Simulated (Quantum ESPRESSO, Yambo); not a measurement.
# A GW run on RbCl (Fm-3m) in Yambo, with inputs changed, part 2 of 2

What do changed inputs do to GW on RbCl (Fm-3m)?

Yambo 5.3.0; PBE and many-body steps on it, plane waves. Known limits of the many-body steps: not at the basis limit; no spin-orbit coupling.

So far. Step 4 (Field direction): Against G0W0 in Yambo (4×4×4 mesh, 181 bands, screening to 176.9 eV, Godby-Needs plasmon pole), the gap moves by +0.001 eV. Step 6 (Core charge in Vxc): Against G0W0 in Yambo (4×4×4 mesh, 181 bands, screening to 176.9 eV, Godby-Needs plasmon pole), the gap moves by −0.119 eV.

## 7. One G vector of screening

Level of this step: G0W0 on PBE, plane waves, norm-conserving pseudopotentials (Yambo).

File gw8.in:

```
HF_and_locXC
gw0
dyson
ppa
em1d
rim_cut
RandQpts= 1000000
RandGvec= 1 RL
EXXRLvcs= 50 Ry
VXCRLvcs= 200 Ry
Chimod= "HARTREE"
% BndsRnXp
 1 | 181 |
%
NGsBlkXp= 1 RL
% LongDrXp
 1 | 1 | 1 |
%
% GbndRnge
 1 | 181 |
%
DysSolver= "n"
ExtendOut
PPAPntXp= 27.21138 eV
% QPkrange
 1 | 1 | 7 | 10 |
%
```

On the command line:

```console
$ OMP_NUM_THREADS=1 mpirun -n 4 yambo -F gw8.in -J gw8 -C gw8 > gw8.log
```

The log of the run:

```text
 Yambo, version 5.3.0

 [02] CORE Variables Setup
 =========================

  [... cell, symmetries and grids as in the set-up ...]

  [02.05] Energies & Occupations
  ==============================

  [X] === General ===
  [X] Electronic Temperature                        :  0.000000  0.000000 [eV K]
  [X] Bosonic    Temperature                        :  0.000000  0.000000 [eV K]
  [X] Finite Temperature mode                       : no
  [X] El. density                                   :  0.22475E+24 [cm-3]
  [X] Fermi Level                                   :  1.059426 [eV]

  [X] === Gaps and Widths ===
  [X] Conduction Band Min                           :  5.002746 [eV]
  [X] Valence Band Max                              :  0.000000 [eV]
  [X] Filled Bands                                  :   8
  [X] Empty Bands                                   :    9  181
  [X] Direct Gap                                    :  5.002746 [eV]
  [X] Direct Gap localized at k                     :  1
  [X] Indirect Gap                                  :  5.002746 [eV]
  [X] Indirect Gap between kpts                     :  1  1
  [X] Last valence band width                       :  0.337909 [eV]
  [X] 1st conduction band width                     :  2.744411 [eV]

 [03] Transferred momenta grid and indexing
 ==========================================

 IBZ Q-points                                      :   8
 BZ  Q-points                                      :   64

 K/Q-points units:
 rlu = crystal or reduced units; cc = cartesian coordinates; iku = interal k-units

 Q [1]          [rlu]:  0.000000  0.000000  0.000000
 Q [2]          [rlu]: -0.83742E-17 -0.83742E-17  0.25000
 Q [3]          [rlu]:  0.16748E-16  0.16748E-16 -0.50000
[...]
[07] Local Exchange-Correlation + Non-Local Fock
 ================================================

 [VXC] Plane waves :  22995
 [EXS] Plane waves :  2891

 QP @ state[ 1 ] K range:  1  1
 QP @ state[ 1 ] b range:   7  10

 [xc] Functional : Perdew, Burke & Ernzerhof(X)+Perdew, Burke & Ernzerhof(C)
 [xc] LIBXC used to calculate xc functional
  PP Number of Atomic Species                      :  2
  NLCC RL compoments                               :  22995
  PP Number of Atomic Species                      :  2
  NLCC RL compoments                               :  22995

 [xc] E_xc :  -6.714859 [Ha]
      E_xc :  -13.42972 [Ry]

  Local XC kind (lXC) : Perdew, Burke & Ernzerhof(X)+Perdew, Burke & Ernzerhof(C)
  Non-Local XC kind (nlXC) : Hartree-Fock

  Corrections @ K [1] :  [eV]
 <7|nlXC|7> = -18.51402  0.20987E-16 <7|lXC|7> = -14.02433  0.000000
 <8|nlXC|8> = -18.51401 -0.55877E-17 <8|lXC|8> = -14.02433  0.000000
 <9|nlXC|9> = -3.025566  0.27062E-17 <9|lXC|9> = -6.590254  0.000000
 <10|nlXC|10> = -3.443068 -0.87355E-18 <10|lXC|10> = -7.734219 -0.37763E-15

 [08] Dyson equation: Newton solver
 ==================================

  [08.01] G0W0 (W PPA)
  ====================

  [  GW  ] Bands range     :    1  181
  [GW/PPA] G damping       :  0.100000 [eV]

  QP @ state[ 1 ] K range:  1  1
  QP @ state[ 1 ] b range:   7  10

   Sc/G bands                                       :    1  181
   Sc/G damping                                     :  0.100000 ev
   Sc bands terminator                              : no
   Sx RL components                                 :  2891

   QP @ state[ 1 ] K range                          :  1  1
   QP @ state[ 1 ] b range                          :   7  10
   GF energies kind                                 : Perdew, Burke & Ernzerhof(X)+Perdew, Burke & Ernzerhof(C)
   GF WF`s kind                                     : Perdew, Burke & Ernzerhof(X)+Perdew, Burke & Ernzerhof(C)
   Xs energies kind                                 : Perdew, Burke & Ernzerhof(X)+Perdew, Burke & Ernzerhof(C)
   Xs WF`s kind                                     : Perdew, Burke & Ernzerhof(X)+Perdew, Burke & Ernzerhof(C)

 [11] Game Over & Game summary
```

The run ended normally, though the input holds a fault or crude settings.

The fault put into this input: one G vector of screening. It printed a gap of 8.73 eV, an artefact of the input.

## 8. Two empty bands

File gw9.in:

```
HF_and_locXC
gw0
dyson
ppa
em1d
rim_cut
RandQpts= 1000000
RandGvec= 1 RL
EXXRLvcs= 50 Ry
VXCRLvcs= 200 Ry
Chimod= "HARTREE"
% BndsRnXp
 1 | 10 |
%
NGsBlkXp= 13 Ry
% LongDrXp
 1 | 1 | 1 |
%
% GbndRnge
 1 | 10 |
%
DysSolver= "n"
ExtendOut
PPAPntXp= 27.21138 eV
% QPkrange
 1 | 1 | 7 | 10 |
%
```

On the command line:

```console
$ OMP_NUM_THREADS=1 mpirun -n 4 yambo -F gw9.in -J gw9 -C gw9 > gw9.log
```

The log of the run:

```text
 Yambo, version 5.3.0

 [02] CORE Variables Setup
 =========================

  [... cell, symmetries and grids as in the set-up ...]

  [02.05] Energies & Occupations
  ==============================

  [X] === General ===
  [X] Electronic Temperature                        :  0.000000  0.000000 [eV K]
  [X] Bosonic    Temperature                        :  0.000000  0.000000 [eV K]
  [X] Finite Temperature mode                       : no
  [X] El. density                                   :  0.22475E+24 [cm-3]
  [X] Fermi Level                                   :  1.059426 [eV]

  [X] === Gaps and Widths ===
  [X] Conduction Band Min                           :  5.002746 [eV]
  [X] Valence Band Max                              :  0.000000 [eV]
  [X] Filled Bands                                  :   8
  [X] Empty Bands                                   :    9  181
  [X] Direct Gap                                    :  5.002746 [eV]
  [X] Direct Gap localized at k                     :  1
  [X] Indirect Gap                                  :  5.002746 [eV]
  [X] Indirect Gap between kpts                     :  1  1
  [X] Last valence band width                       :  0.337909 [eV]
  [X] 1st conduction band width                     :  2.744411 [eV]

 [03] Transferred momenta grid and indexing
 ==========================================

 IBZ Q-points                                      :   8
 BZ  Q-points                                      :   64

 K/Q-points units:
 rlu = crystal or reduced units; cc = cartesian coordinates; iku = interal k-units

 Q [1]          [rlu]:  0.000000  0.000000  0.000000
 Q [2]          [rlu]: -0.83742E-17 -0.83742E-17  0.25000
 Q [3]          [rlu]:  0.16748E-16  0.16748E-16 -0.50000
[...]
[07] Local Exchange-Correlation + Non-Local Fock
 ================================================

 [VXC] Plane waves :  22995
 [EXS] Plane waves :  2891

 QP @ state[ 1 ] K range:  1  1
 QP @ state[ 1 ] b range:   7  10

 [xc] Functional : Perdew, Burke & Ernzerhof(X)+Perdew, Burke & Ernzerhof(C)
 [xc] LIBXC used to calculate xc functional
  PP Number of Atomic Species                      :  2
  NLCC RL compoments                               :  22995
  PP Number of Atomic Species                      :  2
  NLCC RL compoments                               :  22995

 [xc] E_xc :  -6.714859 [Ha]
      E_xc :  -13.42972 [Ry]

  Local XC kind (lXC) : Perdew, Burke & Ernzerhof(X)+Perdew, Burke & Ernzerhof(C)
  Non-Local XC kind (nlXC) : Hartree-Fock

  Corrections @ K [1] :  [eV]
 <7|nlXC|7> = -18.51402  0.20987E-16 <7|lXC|7> = -14.02433  0.000000
 <8|nlXC|8> = -18.51401 -0.55877E-17 <8|lXC|8> = -14.02433  0.000000
 <9|nlXC|9> = -3.025566  0.27062E-17 <9|lXC|9> = -6.590254  0.000000
 <10|nlXC|10> = -3.443068 -0.87355E-18 <10|lXC|10> = -7.734219 -0.37763E-15

 [08] Dyson equation: Newton solver
 ==================================

  [08.01] G0W0 (W PPA)
  ====================

  [  GW  ] Bands range     :   1  10
  [GW/PPA] G damping       :  0.100000 [eV]

  QP @ state[ 1 ] K range:  1  1
  QP @ state[ 1 ] b range:   7  10

   Sc/G bands                                       :   1  10
   Sc/G damping                                     :  0.100000 ev
   Sc bands terminator                              : no
   Sx RL components                                 :  2891

   QP @ state[ 1 ] K range                          :  1  1
   QP @ state[ 1 ] b range                          :   7  10
   GF energies kind                                 : Perdew, Burke & Ernzerhof(X)+Perdew, Burke & Ernzerhof(C)
   GF WF`s kind                                     : Perdew, Burke & Ernzerhof(X)+Perdew, Burke & Ernzerhof(C)
   Xs energies kind                                 : Perdew, Burke & Ernzerhof(X)+Perdew, Burke & Ernzerhof(C)
   Xs WF`s kind                                     : Perdew, Burke & Ernzerhof(X)+Perdew, Burke & Ernzerhof(C)

 [11] Game Over & Game summary
```

The run ended normally, though the input holds a fault or crude settings.

The fault put into this input: two empty bands. It printed a gap of 9.47 eV, an artefact of the input.

## 9. The runs together

| run | mesh | bands | screening cutoff (eV) | DFT gap (eV) | gap on the mesh (eV) | direct (eV) |
| --- | --- | --- | --- | --- | --- | --- |
| base | 4×4×4 | 181 | 176.9 | 5.003 | 7.820 | 7.820 |
| no random integration | 4×4×4 | 181 | 176.9 | 5.003 | 7.718 | 7.718 |
| field direction | 4×4×4 | 181 | 176.9 | 5.003 | 7.821 | 7.821 |
| fewer bands in the self-energy | 4×4×4 | 28 | 176.9 | 5.003 | 7.444 | 7.444 |
| core charge in Vxc | 4×4×4 | 181 | 176.9 | 5.003 | 7.701 | 7.701 |

## 10. Outcome

| Item | Value |
| --- | --- |
| base | 7.820 eV |
| no random integration | 7.718 eV |
| field direction | 7.821 eV |
| fewer bands in the self-energy | 7.444 eV |
| core charge in Vxc | 7.701 eV |
| known limits | not at the basis limit; no spin-orbit coupling |

What this shows: No random integration: −0.102 eV against base (keys changed: RandQpts). Field direction: no change against base (keys changed: LongDrXp). Fewer bands in the self-energy: −0.376 eV against base (keys changed: GbndRnge). Core charge in Vxc: −0.119 eV against base (keys changed: UseNLCC). Bands and cutoff are finite, so the gap is not at the basis limit. The miss can reach some tenths of an eV and take either sign; the mesh is an error of its own. In the G0W0 runs levels were corrected at 1 k point alone, so a gap called «on the mesh» is the least over those, and an edge elsewhere would be missed. The many-body steps are scalar-relativistic: spin-orbit coupling is not in them.

[Paths, hosts, dates, memory and timing lines, banners, echoed tables and standing remarks are left out of the program output.]

[Logs are printed without paths, hosts, clocks, repeated set-up lines and the standing remarks that a program may print on its own settings, such as how far it seeks lower states.]

[Runs of the session that timed out or met a known fault of the program may be left out.]

[Hosts, paths, dates, database ids (printed as entryN), source tags and the programs' standing remarks are cut or masked in the printed files.]

[This study's Quantum ESPRESSO runs used version 7.5.]
